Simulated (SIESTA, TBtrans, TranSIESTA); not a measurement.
# 1,2-ethanediamine between two Au chains (relaxed at zero bias, lead layers held): electron transport, part 3 of 4

The experiment to be met: break-junction conductances of alkanediamines with 2 to 8 carbon atoms on gold decay with β = 0.91 ± 0.03 per methylene group (Single-molecule circuits with well-defined molecular conductance (2006), arXiv cond-mat/0603281). A study of how the conductance of 1,2-ethanediamine between two Au chains (relaxed at zero bias, lead layers held) changes with the level of theory. The current runs along the third cell vector; the first and last atoms are layers of the leads.

SIESTA 5.4.2, TranSIESTA 5.4.2 and TBtrans 5.4.2; PBE, numerical atomic orbitals (DZP), PseudoDojo norm-conserving files converted to PSML; other levels are named step by step (the session's first sound run).

So far. Step 3 (Bulk run of the lead): SIESTA lists orbital radii in bohr. The longest on the lead's atoms, 6.13 bohr, is 3.24 Å, so two such orbitals overlap up to 6.49 Å; the nearest atoms of layers two apart are 10.40 Å apart. The projectors of the pseudopotentials let the Hamiltonian reach a little farther than the overlap. Step 4 (Self-consistent junction, 0 V, case PBE, DZP): The open region is not held to a fixed charge; it ends 0.048 electron over neutrality, which can shift levels.

## 5. T(E) at 0 V, case PBE, DZP

This step: PBE, numerical atomic orbitals (DZP), PseudoDojo norm-conserving files converted to PSML; open system by non-equilibrium Green functions (TBtrans 5.4.2).

With the Hamiltonian fixed, the transmission follows on an energy grid along the real axis; no further self-consistency is needed.

Contents of TBT.fdf:

```
TS.Voltage 0 eV
%block TBT.k
  1 0 0 0.0
  0 1 0 0.0
  0 0 1 0.0
%endblock TBT.k
%block TBT.Contour.line
  from -2.0125 eV to 2.0125 eV
  delta 0.025 eV
  method mid-rule
%endblock TBT.Contour.line
TBT.T.Bulk true
TBT.DOS.Gf true
TBT.T.Eig 3
TBT.Elecs.Eta 0.0001 eV
TBT.DOS.A true
TBT.Current.Orb true
%include DEV.fdf
```

Launch:

```sh
$ OMP_NUM_THREADS=1 mpirun -n 4 tbtrans TBT.fdf > dzp.tbt0.out
```

Output:

```text
[set-up: chosen lines alone; mixer, timer, moment and ruler lines and repeats of a warning are left out throughout]
                           *  WELCOME TO TBtrans  *
reinit: Reading from file TBT.fdf
reinit: System Label: DEV
tbt: Number of transport k-points = 1
tbt: Electronic temperature (reference)             =  300.0000 K
tbt: No applied bias
tbt:           >> Electrodes <<
tbt: >> Left
tbt:   Chemical shift                               =    0.000000 eV
tbt:   Electronic temperature                       =  300.000000 K
tbt:   Electrode self-energy imaginary Eta          =  0.1000E-03 eV
tbt: >> Right
tbt:   Chemical shift                               =    0.000000 eV
tbt:   Electronic temperature                       =  300.000000 K
tbt:   Electrode self-energy imaginary Eta          =  0.1000E-03 eV
ts:              >> TBtrans contour <<
 Left principal cell is perfect!
 Right principal cell is perfect!
Region (16): [A]-device
  [ 4 -- 19 ]
  [ 1 -- 3 ]
  [ 4 -- 5 ]
  [ 20 -- 22 ]
  [ 18 -- 19 ]
Region (4): [TRI] device region
tbt: [memory] sum of electrode and sparse: 1.360 MB
tbt: Estimated file size of DEV.TBT.nc: 11.980 MB
[...]
Currents (ensure entire Fermi function window):
Left -> Right, V [V] / I [A]:  0.00000     V /  0.00000     A
Left -> Right, V [V] / P [W]:  0.00000     V /  0.00000     W
```

Wall time 1.7 s (4 MPI ranks of Intel Xeon 6975P-C (Granite Rapids), shared host); peak memory 0.22 GiB.

This step gave:

- transmission at the Fermi level: 0.03749
- open channels of the lead: 0.9996
- conductance: 0.04020 G₀
- thermopower: 24.95 μV/K

One spin. Transmission against energy, zero at the Fermi level:

energy (eV), transmission and a bar:
```
   -2.000      0.092 ###
   -1.925      0.818 ##############################
   -1.900      0.113 ####
   -1.800      0.049 ##
   -1.700      0.021 
   -1.600      0.009 
   -1.500      0.009 
   -1.400      0.015 
   -1.300      0.023 #
   -1.200      0.032 #
   -1.100      0.044 #
   -1.000      0.057 ##
   -0.900      0.045 #
   -0.800      0.040 #
   -0.700      0.036 #
   -0.600      0.035 #
   -0.500      0.034 #
   -0.400      0.033 #
   -0.300      0.033 #
   -0.200      0.033 #
   -0.100      0.048 #
    0.000      0.037 #
    0.100      0.028 #
    0.200      0.024 #
    0.300      0.021 
    0.400      0.019 
    0.500      0.018 
    0.600      0.017 
    0.700      0.016 
    0.800      0.015 
    0.900      0.014 
    1.000      0.014 
    1.100      0.014 
    1.200      0.014 
    1.300      0.013 
    1.400      0.013 
    1.500      0.014 
    1.600      0.014 
    1.700      0.014 
    1.800      0.014 
    1.900      0.015 
    2.000      0.016
```

Mulliken DOS an atom, one spin over height of the atomic layer and energy from the Fermi level.

log10 of the mean of each cell in states/eV. Values, 12 rows by 8 columns:
```
-1.2 -1.1 -2.0 -2.5 -2.5 -2.0 -1.1 -1.2
-1.2 -1.1 -2.1 -2.6 -2.6 -2.1 -1.1 -1.2
-1.3 -1.0 -2.1 -2.7 -2.7 -2.1 -1.0 -1.3
-1.3 -1.0 -2.1 -2.8 -2.8 -2.1 -1.0 -1.3
-1.3 -1.0 -2.1 -2.8 -2.8 -2.1 -1.0 -1.3
-0.9 -0.9 -2.0 -2.7 -2.7 -2.0 -0.9 -0.9
 0.2 -0.5 -2.0 -2.6 -2.6 -2.0 -0.5  0.2
 0.3 -0.4 -2.0 -2.6 -2.6 -2.0 -0.4  0.3
 0.7 -0.3 -1.9 -2.5 -2.5 -1.9 -0.3  0.7
 0.2 -0.2 -2.0 -2.5 -2.5 -2.0 -0.2  0.2
-0.2  0.1 -2.2 -2.6 -2.6 -2.2  0.1 -0.2
-0.3  1.1 -1.5 -2.1 -2.1 -1.5  1.1 -0.3
```
Columns: height of the atomic layer (Å) from 9.07 to 21.9 (not evenly spaced); rows upwards: energy from the Fermi level (eV) from -2 to 2.

One spin. Table of open channels of the lead by energy, zero at the Fermi level:

energy (eV), open channels of the lead and a bar from the least value:
```
   -2.000       3.00 ############
   -1.900       3.00 ############
   -1.800       3.00 ############
   -1.700       3.00 ############
   -1.600       3.00 ############
   -1.500       3.00 ############
   -1.400       3.00 ############
   -1.300       3.00 ############
   -1.200       3.00 ############
   -1.100       4.99 ########################
   -1.000       5.99 ##############################
   -0.900       5.99 ##############################
   -0.800       5.99 ##############################
   -0.700       4.00 ##################
   -0.600       4.00 ##################
   -0.500       4.00 ##################
   -0.400       4.00 ##################
   -0.300       4.00 ##################
   -0.200       4.00 ##################
   -0.100       3.00 ############
    0.000       1.00 
    0.100       1.00 
    0.200       1.00 
    0.300       1.00 
    0.400       1.00 
    0.500       1.00 
    0.600       1.00 
    0.700       1.00 
    0.800       1.00 
    0.900       1.00 
    1.000       1.00 
    1.100       1.00 
    1.200       1.00 
    1.300       1.00 
    1.400       1.00 
    1.500       1.00 
    1.600       1.00 
    1.700       1.00 
    1.800       1.00 
    1.900       1.00 
    2.000       1.00
```

The eigenchannel transmission by energy, zero at the Fermi level:

| energy (eV) | channel 1 | channel 2 | channel 3 |
| --- | --- | --- | --- |
| -2.000 | 0.0916 | 7.0e-4 | 1.2e-4 |
| -1.900 | 0.113 | 1.1e-4 | 4.3e-5 |
| -1.800 | 0.0492 | 1.1e-4 | 4.0e-6 |
| -1.700 | 0.0214 | 4.3e-7 | 3.1e-7 |
| -1.600 | 0.00828 | 5.4e-4 | 4.3e-9 |
| -1.500 | 0.00758 | 0.00110 | 1.8e-8 |
| -1.400 | 0.0140 | 5.2e-4 | 4.2e-8 |
| -1.300 | 0.0224 | 2.1e-4 | 4.7e-8 |
| -1.200 | 0.0319 | 7.2e-5 | 3.8e-8 |
| -1.100 | 0.0445 | 1.5e-5 | 1.6e-6 |
| -1.000 | 0.0564 | 5.8e-5 | 4.3e-5 |
| -0.900 | 0.0452 | 8.8e-5 | 7.9e-5 |
| -0.800 | 0.0399 | 1.0e-4 | 8.3e-5 |
| -0.700 | 0.0354 | 1.1e-4 | 6.3e-5 |
| -0.600 | 0.0344 | 1.1e-4 | 7.3e-5 |
| -0.500 | 0.0334 | 1.0e-4 | 7.4e-5 |
| -0.400 | 0.0329 | 9.7e-5 | 7.4e-5 |
| -0.300 | 0.0328 | 8.8e-5 | 7.5e-5 |
| -0.200 | 0.0327 | 7.4e-5 | 6.7e-5 |
| -0.100 | 0.0477 | 2.5e-6 | 3.7e-7 |
| 0.000 | 0.0375 | 9.9e-12 | 5.0e-12 |
| 0.100 | 0.0285 | 6.9e-13 | 2.5e-13 |
| 0.200 | 0.0241 | 1.7e-13 | 5.0e-14 |
| 0.300 | 0.0212 | 6.0e-14 | 1.5e-14 |
| 0.400 | 0.0192 | 2.6e-14 | 5.8e-15 |
| 0.500 | 0.0177 | 1.3e-14 | 2.6e-15 |
| 0.600 | 0.0166 | 7.1e-15 | 1.3e-15 |
| 0.700 | 0.0157 | 4.2e-15 | 6.9e-16 |
| 0.800 | 0.0150 | 2.7e-15 | 3.9e-16 |
| 0.900 | 0.0145 | 1.8e-15 | 2.4e-16 |
| 1.000 | 0.0141 | 1.3e-15 | 1.5e-16 |
| 1.100 | 0.0138 | 9.6e-16 | 1.0e-16 |
| 1.200 | 0.0136 | 7.5e-16 | 6.8e-17 |
| 1.300 | 0.0135 | 6.0e-16 | 4.6e-17 |
| 1.400 | 0.0135 | 5.0e-16 | 3.3e-17 |
| 1.500 | 0.0135 | 4.4e-16 | 2.4e-17 |
| 1.600 | 0.0137 | 3.9e-16 | 2.1e-17 |
| 1.700 | 0.0140 | 3.6e-16 | 2.2e-17 |
| 1.800 | 0.0144 | 3.4e-16 | 2.2e-17 |
| 1.900 | 0.0149 | 3.3e-16 | 2.5e-17 |
| 2.000 | 0.0156 | 3.3e-16 | 2.8e-17 |

The conductance is 0.0402 G0. The thermopower is positive, since T(E) falls through the Fermi level. By hand: With G0 = 2e²/h = 77.48 µS, G = 0.0402 × 77.48 µS = 3.11 µS, a resistance of 321 kΩ.

## 6. Self-consistent junction, 0 V, case basis TZP, energy shift 0.002 Ry

This step: PBE, numerical atomic orbitals (TZP), PseudoDojo norm-conserving files converted to PSML; open system by non-equilibrium Green functions (TranSIESTA 5.4.2).

Changed here: basis TZP, energy shift 0.002 Ry. A smaller basis is cheaper as a rule and a larger one more complete; the conductance shows what that is worth. The electrode was run again at this level first.

Contents of DEV.fdf:

```
SystemLabel DEV
NumberOfAtoms 22
NumberOfSpecies 4
%block ChemicalSpeciesLabel
  1 79 Au
  2 7 N
  3 1 H
  4 6 C
%endblock ChemicalSpeciesLabel
LatticeConstant 1.0 Ang
%block LatticeVectors
  9.000000 0.000000 0.000000
  0.000000 9.000000 0.000000
  0.000000 0.000000 30.940187
%endblock LatticeVectors
AtomicCoordinatesFormat Ang
%block AtomicCoordinatesAndAtomicSpecies
  4.500000 4.500000 1.300000 1
  4.500000 4.500000 3.900000 1
  4.500000 4.500000 6.500000 1
  4.554877 4.500003 9.072276 1
  4.586018 4.500015 11.579699 1
  3.917009 4.500003 13.655447 2
  3.303219 5.333857 13.687058 3
  3.303234 3.666116 13.687064 3
  5.523392 5.394610 14.692150 3
  5.523386 3.605407 14.692166 3
  4.860540 4.500002 14.790513 4
  4.139443 4.500029 16.150005 4
  3.476625 3.605391 16.248240 3
  3.476639 5.394639 16.248245 3
  5.696651 3.666163 17.253535 3
  5.696685 5.333847 17.253515 3
  5.082980 4.499999 17.285160 2
  4.413942 4.500014 19.360898 1
  4.445693 4.499995 21.868205 1
  4.500000 4.500000 24.440187 1
  4.500000 4.500000 27.040187 1
  4.500000 4.500000 29.640187 1
%endblock AtomicCoordinatesAndAtomicSpecies
XC.Functional GGA
XC.Authors PBE
PAO.BasisSize TZP
PAO.EnergyShift 0.002 Ry
PAO.SplitNorm 0.15
Mesh.Cutoff 300 Ry
ElectronicTemperature 300 K
Spin non-polarized
MaxSCFIterations 200
SCF.MustConverge true
SCF.DM.Tolerance 0.002
SCF.H.Tolerance 0.03 eV
TS.SCF.DM.Tolerance 0.0001
TS.SCF.H.Tolerance 2.205e-04 Ry
SCF.Mixer.Method Pulay
SCF.Mixer.Weight 0.1
SCF.Mixer.History 10
WriteMullikenPop 1
%block kgrid.MonkhorstPack
  1 0 0 0.0
  0 1 0 0.0
  0 0 5 0.0
%endblock kgrid.MonkhorstPack
%block TS.Elecs
  Left
  Right
%endblock TS.Elecs
%block TS.Elec.Left
  HS ELEC.TSHS
  chemical-potential Left
  semi-inf-direction -A3
  electrode-position 1
  bulk true
  Eta 0.0001 eV
  Out-of-core true
  tbt.Out-of-core false
%endblock TS.Elec.Left
%block TS.Elec.Right
  HS ELEC.TSHS
  chemical-potential Right
  semi-inf-direction +A3
  electrode-position end -1
  bulk true
  Eta 0.0001 eV
  Out-of-core true
  tbt.Out-of-core false
%endblock TS.Elec.Right
%block TS.ChemPots
  Left
  Right
%endblock TS.ChemPots
%block TS.ChemPot.Left
  mu V/2
  contour.eq
    begin
      C-Left
      T-Left
    end
%endblock TS.ChemPot.Left
%block TS.Contour.C-Left
  part circle
  from -130.0 eV + V/2 to -10 kT + V/2
  points 40
  method g-legendre
%endblock TS.Contour.C-Left
%block TS.Contour.T-Left
  part tail
  from prev to inf
  points 10
  method g-fermi
%endblock TS.Contour.T-Left
%block TS.ChemPot.Right
  mu -V/2
  contour.eq
    begin
      C-Right
      T-Right
    end
%endblock TS.ChemPot.Right
%block TS.Contour.C-Right
  part circle
  from -130.0 eV - V/2 to -10 kT - V/2
  points 40
  method g-legendre
%endblock TS.Contour.C-Right
%block TS.Contour.T-Right
  part tail
  from prev to inf
  points 10
  method g-fermi
%endblock TS.Contour.T-Right
TS.Elecs.Neglect.Principal true
TS.Contours.Eq.Pole 2.5 eV
%block TS.Contours.nEq
  neq
%endblock TS.Contours.nEq
%block TS.Contour.nEq.neq
  part line
  from -|V|/2 - 5 kT to |V|/2 + 5 kT
  delta 0.02 eV
  method mid-rule
%endblock TS.Contour.nEq.neq
SaveElectrostaticPotential true
DM.UseSaveDM true
SolutionMethod transiesta
TS.Voltage 0 eV
TS.SCF.dQ.Converge false
TS.Contours.nEq.Eta 0.005 eV
```

Launch:

```sh
$ OMP_NUM_THREADS=1 mpirun -n 4 siesta DEV.fdf > long.scf0.out
```

Output:

```text
[...]
initatomlists: Number of atoms, orbitals, and projectors:     22   366   322
siesta: k-grid: Number of k-points = 3
ts: Voltage                                         =    0.0000 Volts
Attempting to read DM, EDM from TSDE file... Failed...
Attempting to read DM from file... Failed...
InitMesh: MESH = 96 x 96 x 324 = 2985984
[...]
iscf     Eharris(eV)        E_KS(eV)     FreeEng(eV)     dDmax    Ef(eV) dHmax(eV)
[...]
ts-scf:   11   -48699.043991   -48698.932689   -48698.932689  0.002572 -5.990930  0.005103
[...]
ts-q:   101.642    56.581     0.386    56.581     0.386  0.690E-01
ts-scf:   14   -48698.927721   -48698.928845   -48698.928845  0.000043 -5.990930  0.000079
[...]
SCF Convergence by DM+H criterion
max |DM_out - DM_in|         :     0.0000434065
max |H_out - H_in|      (eV) :     0.0000785135
     Q(TS) - Q(dev)          :     0.0689559109
SCF cycle converged after 14 iterations
Total charge                  [Q]  :    216.06896
Excess charge                [dQ]  :  6.89559E-02
siesta:         Total =  -41325.288012
siesta:         Fermi =      -5.990930
dhscf: Vacuum level (max, mean) =    0.062832   -0.609748 eV
Job completed
```

It took 30 s on 4 MPI ranks; peak memory 1.4 GiB.

The open region is not held to a fixed charge; it ends 0.069 electron over neutrality, which can shift levels.

## 7. Transmission at zero bias, case basis TZP, energy shift 0.002 Ry

This step: PBE, numerical atomic orbitals (TZP), PseudoDojo norm-conserving files converted to PSML; open system by non-equilibrium Green functions (TBtrans 5.4.2).

TBT.fdf is that of step 5.

Launch:

```sh
$ OMP_NUM_THREADS=1 mpirun -n 4 tbtrans TBT.fdf > long.tbt0.out
```

Output:

```text
[set-up: chosen lines alone; mixer, timer, moment and ruler lines and repeats of a warning are left out throughout]
                           *  WELCOME TO TBtrans  *
reinit: Reading from file TBT.fdf
reinit: System Label: DEV
tbt: Number of transport k-points = 1
tbt: Electronic temperature (reference)             =  300.0000 K
tbt: No applied bias
tbt:           >> Electrodes <<
tbt: >> Left
tbt:   Chemical shift                               =    0.000000 eV
tbt:   Electronic temperature                       =  300.000000 K
[...]
tbt:   Electronic temperature                       =  300.000000 K
tbt:   Electrode self-energy imaginary Eta          =  0.1000E-03 eV
ts:              >> TBtrans contour <<
 Left principal cell is perfect!
 Right principal cell is perfect!
Region (16): [A]-device
  [ 4 -- 19 ]
  [ 1 -- 3 ]
  [ 4 -- 5 ]
  [ 20 -- 22 ]
  [ 18 -- 19 ]
Region (3): [TRI] device region
tbt: [memory] sum of electrode and sparse: 2.633 MB
tbt: Estimated file size of DEV.TBT.nc: 21.482 MB
[...]
Currents (ensure entire Fermi function window):
Left -> Right, V [V] / I [A]:  0.00000     V /  0.00000     A
Left -> Right, V [V] / P [W]:  0.00000     V /  0.00000     W
```

Elapsed: 2 s, on 4 MPI ranks; peak memory 0.23 GiB.

One spin. Transmission against energy, zero at the Fermi level:

energy (eV), transmission and a bar:
```
   -2.000      0.126 ##############################
   -1.900      0.101 ########################
   -1.800      0.065 ###############
   -1.700      0.029 #####
   -1.600      0.011 #
   -1.500      0.008 
   -1.400      0.012 #
   -1.300      0.018 ###
   -1.200      0.027 #####
   -1.100      0.037 #######
   -1.000      0.060 #############
   -0.975      0.069 ###############
   -0.900      0.054 ############
   -0.800      0.046 ##########
   -0.700      0.042 #########
   -0.600      0.039 ########
   -0.500      0.037 #######
   -0.400      0.037 #######
   -0.300      0.036 #######
   -0.200      0.037 #######
   -0.100      0.051 ###########
    0.000      0.034 #######
    0.100      0.027 #####
    0.200      0.023 ####
    0.300      0.020 ###
    0.400      0.018 ##
    0.500      0.016 ##
    0.600      0.015 ##
    0.700      0.014 ##
    0.800      0.014 #
    0.900      0.013 #
    1.000      0.013 #
    1.100      0.013 #
    1.200      0.013 #
    1.300      0.013 #
    1.400      0.013 #
    1.500      0.013 #
    1.600      0.013 #
    1.700      0.013 #
    1.800      0.014 #
    1.900      0.014 #
    2.000      0.014 ##
```

The conductance is 0.0352 G0, 12 % under that of the case PBE, DZP. The thermopower is positive, since T(E) falls through the Fermi level.

## 8. Self-consistent junction, 0 V, case basis SZP

This step: PBE, numerical atomic orbitals (SZP), PseudoDojo norm-conserving files converted to PSML; open system by non-equilibrium Green functions (TranSIESTA 5.4.2).

Changed here: basis SZP. A smaller basis is cheaper as a rule and a larger one more complete; the conductance shows what that is worth. The electrode was run again at this level first.

DEV.fdf, as its differences from that of step 6:

```diff
@@ -42,4 +42,4 @@
 XC.Authors PBE
-PAO.BasisSize TZP
-PAO.EnergyShift 0.002 Ry
+PAO.BasisSize SZP
+PAO.EnergyShift 0.01 Ry
 PAO.SplitNorm 0.15
```

Launch:

```sh
$ OMP_NUM_THREADS=1 mpirun -n 4 siesta DEV.fdf > szp.scf0.out
```

Output:

```text
[...]
initatomlists: Number of atoms, orbitals, and projectors:     22   198   322
siesta: k-grid: Number of k-points = 3
ts: Voltage                                         =    0.0000 Volts
Attempting to read DM, EDM from TSDE file... Failed...
Attempting to read DM from file... Failed...
InitMesh: MESH = 96 x 96 x 324 = 2985984
[...]
iscf     Eharris(eV)        E_KS(eV)     FreeEng(eV)     dDmax    Ef(eV) dHmax(eV)
[...]
ts-scf:   10   -48757.186023   -48757.203018   -48757.203018  0.001163 -3.819408  0.015522
[...]
ts-q:   101.448    56.572     0.475    56.572     0.475  0.215E-01
ts-scf:   13   -48757.199069   -48757.199079   -48757.199079  0.000014 -3.819408  0.000224
[...]
SCF Convergence by DM+H criterion
max |DM_out - DM_in|         :     0.0000143954
max |H_out - H_in|      (eV) :     0.0002237673
     Q(TS) - Q(dev)          :     0.0215060018
SCF cycle converged after 13 iterations
Total charge                  [Q]  :    216.02151
Excess charge                [dQ]  :  2.15060E-02
siesta:         Total =  -41293.662625
siesta:         Fermi =      -3.819408
dhscf: Vacuum level (max, mean) =    0.035487   -0.639732 eV
Job completed
```

Wall time 17 s (4 MPI ranks); peak memory 1.1 GiB.

The open region is not held to a fixed charge; it ends 0.021 electron over neutrality, which is small. The largest force on an atom between the electrode layers and over 3 Å from them is 2.0 eV/Å.

## 9. T(E) at 0 V, case basis SZP

This step: PBE, numerical atomic orbitals (SZP), PseudoDojo norm-conserving files converted to PSML; open system by non-equilibrium Green functions (TBtrans 5.4.2).

TBT.fdf is that of step 7.

Launch:

```sh
$ OMP_NUM_THREADS=1 mpirun -n 4 tbtrans TBT.fdf > szp.tbt0.out
```

Output:

```text
[set-up: chosen lines alone; mixer, timer, moment and ruler lines and repeats of a warning are left out throughout]
                           *  WELCOME TO TBtrans  *
reinit: Reading from file TBT.fdf
reinit: System Label: DEV
tbt: Number of transport k-points = 1
tbt: Electronic temperature (reference)             =  300.0000 K
tbt: No applied bias
tbt:           >> Electrodes <<
tbt: >> Left
tbt:   Chemical shift                               =    0.000000 eV
tbt:   Electronic temperature                       =  300.000000 K
[...]
tbt:   Electronic temperature                       =  300.000000 K
tbt:   Electrode self-energy imaginary Eta          =  0.1000E-03 eV
ts:              >> TBtrans contour <<
 Left principal cell is perfect!
 Right principal cell is perfect!
Region (16): [A]-device
  [ 4 -- 19 ]
  [ 1 -- 3 ]
  [ 4 -- 5 ]
  [ 20 -- 22 ]
  [ 18 -- 19 ]
Region (4): [TRI] device region
tbt: [memory] sum of electrode and sparse: 727.562 kB
tbt: Estimated file size of DEV.TBT.nc: 6.418 MB
[...]
Currents (ensure entire Fermi function window):
Left -> Right, V [V] / I [A]:  0.00000     V /  0.00000     A
Left -> Right, V [V] / P [W]:  0.00000     V /  0.00000     W
```

Run time: 0.98 s. Hardware: 4 MPI ranks; peak memory 0.23 GiB.

One spin. Table of transmission by energy, zero at the Fermi level:

| energy (eV) | transmission |
| --- | --- |
| -2.000 | 0.0555 |
| -1.950 | 0.383 |
| -1.900 | 0.0346 |
| -1.800 | 0.0298 |
| -1.700 | 0.0248 |
| -1.600 | 0.0190 |
| -1.500 | 0.0132 |
| -1.400 | 0.00851 |
| -1.300 | 0.00648 |
| -1.200 | 0.00843 |
| -1.100 | 0.0139 |
| -1.000 | 0.0215 |
| -0.900 | 0.0310 |
| -0.800 | 0.0410 |
| -0.700 | 0.0287 |
| -0.600 | 0.0288 |
| -0.500 | 0.0291 |
| -0.400 | 0.0296 |
| -0.300 | 0.0299 |
| -0.200 | 0.0297 |
| -0.100 | 0.0271 |
| 0.000 | 0.0376 |
| 0.100 | 0.0301 |
| 0.200 | 0.0255 |
| 0.300 | 0.0227 |
| 0.400 | 0.0212 |
| 0.500 | 0.0203 |
| 0.600 | 0.0200 |
| 0.700 | 0.0201 |
| 0.800 | 0.0205 |
| 0.900 | 0.0213 |
| 1.000 | 0.0224 |
| 1.100 | 0.0240 |
| 1.200 | 0.0260 |
| 1.300 | 0.0287 |
| 1.400 | 0.0322 |
| 1.500 | 0.0369 |
| 1.600 | 0.0433 |
| 1.700 | 0.0523 |
| 1.800 | 0.0653 |
| 1.900 | 0.0852 |
| 2.000 | 0.117 |

The conductance is 0.0369 G0, 8.3 % under that of the case PBE, DZP. The thermopower is positive, since T(E) falls through the Fermi level.

(Part 3 of 4 ends here.)

[Logs are printed without paths, hosts, clocks, repeated set-up lines and the standing remarks that a program may print on its own settings, such as how far it seeks lower states.]

[Hosts, paths, dates, database ids (printed as entryN), source tags and the programs' standing remarks are cut or masked in the printed files.]

[The hand estimate by Mott's formula is printed only where it lies within 25 % of the full integral.]
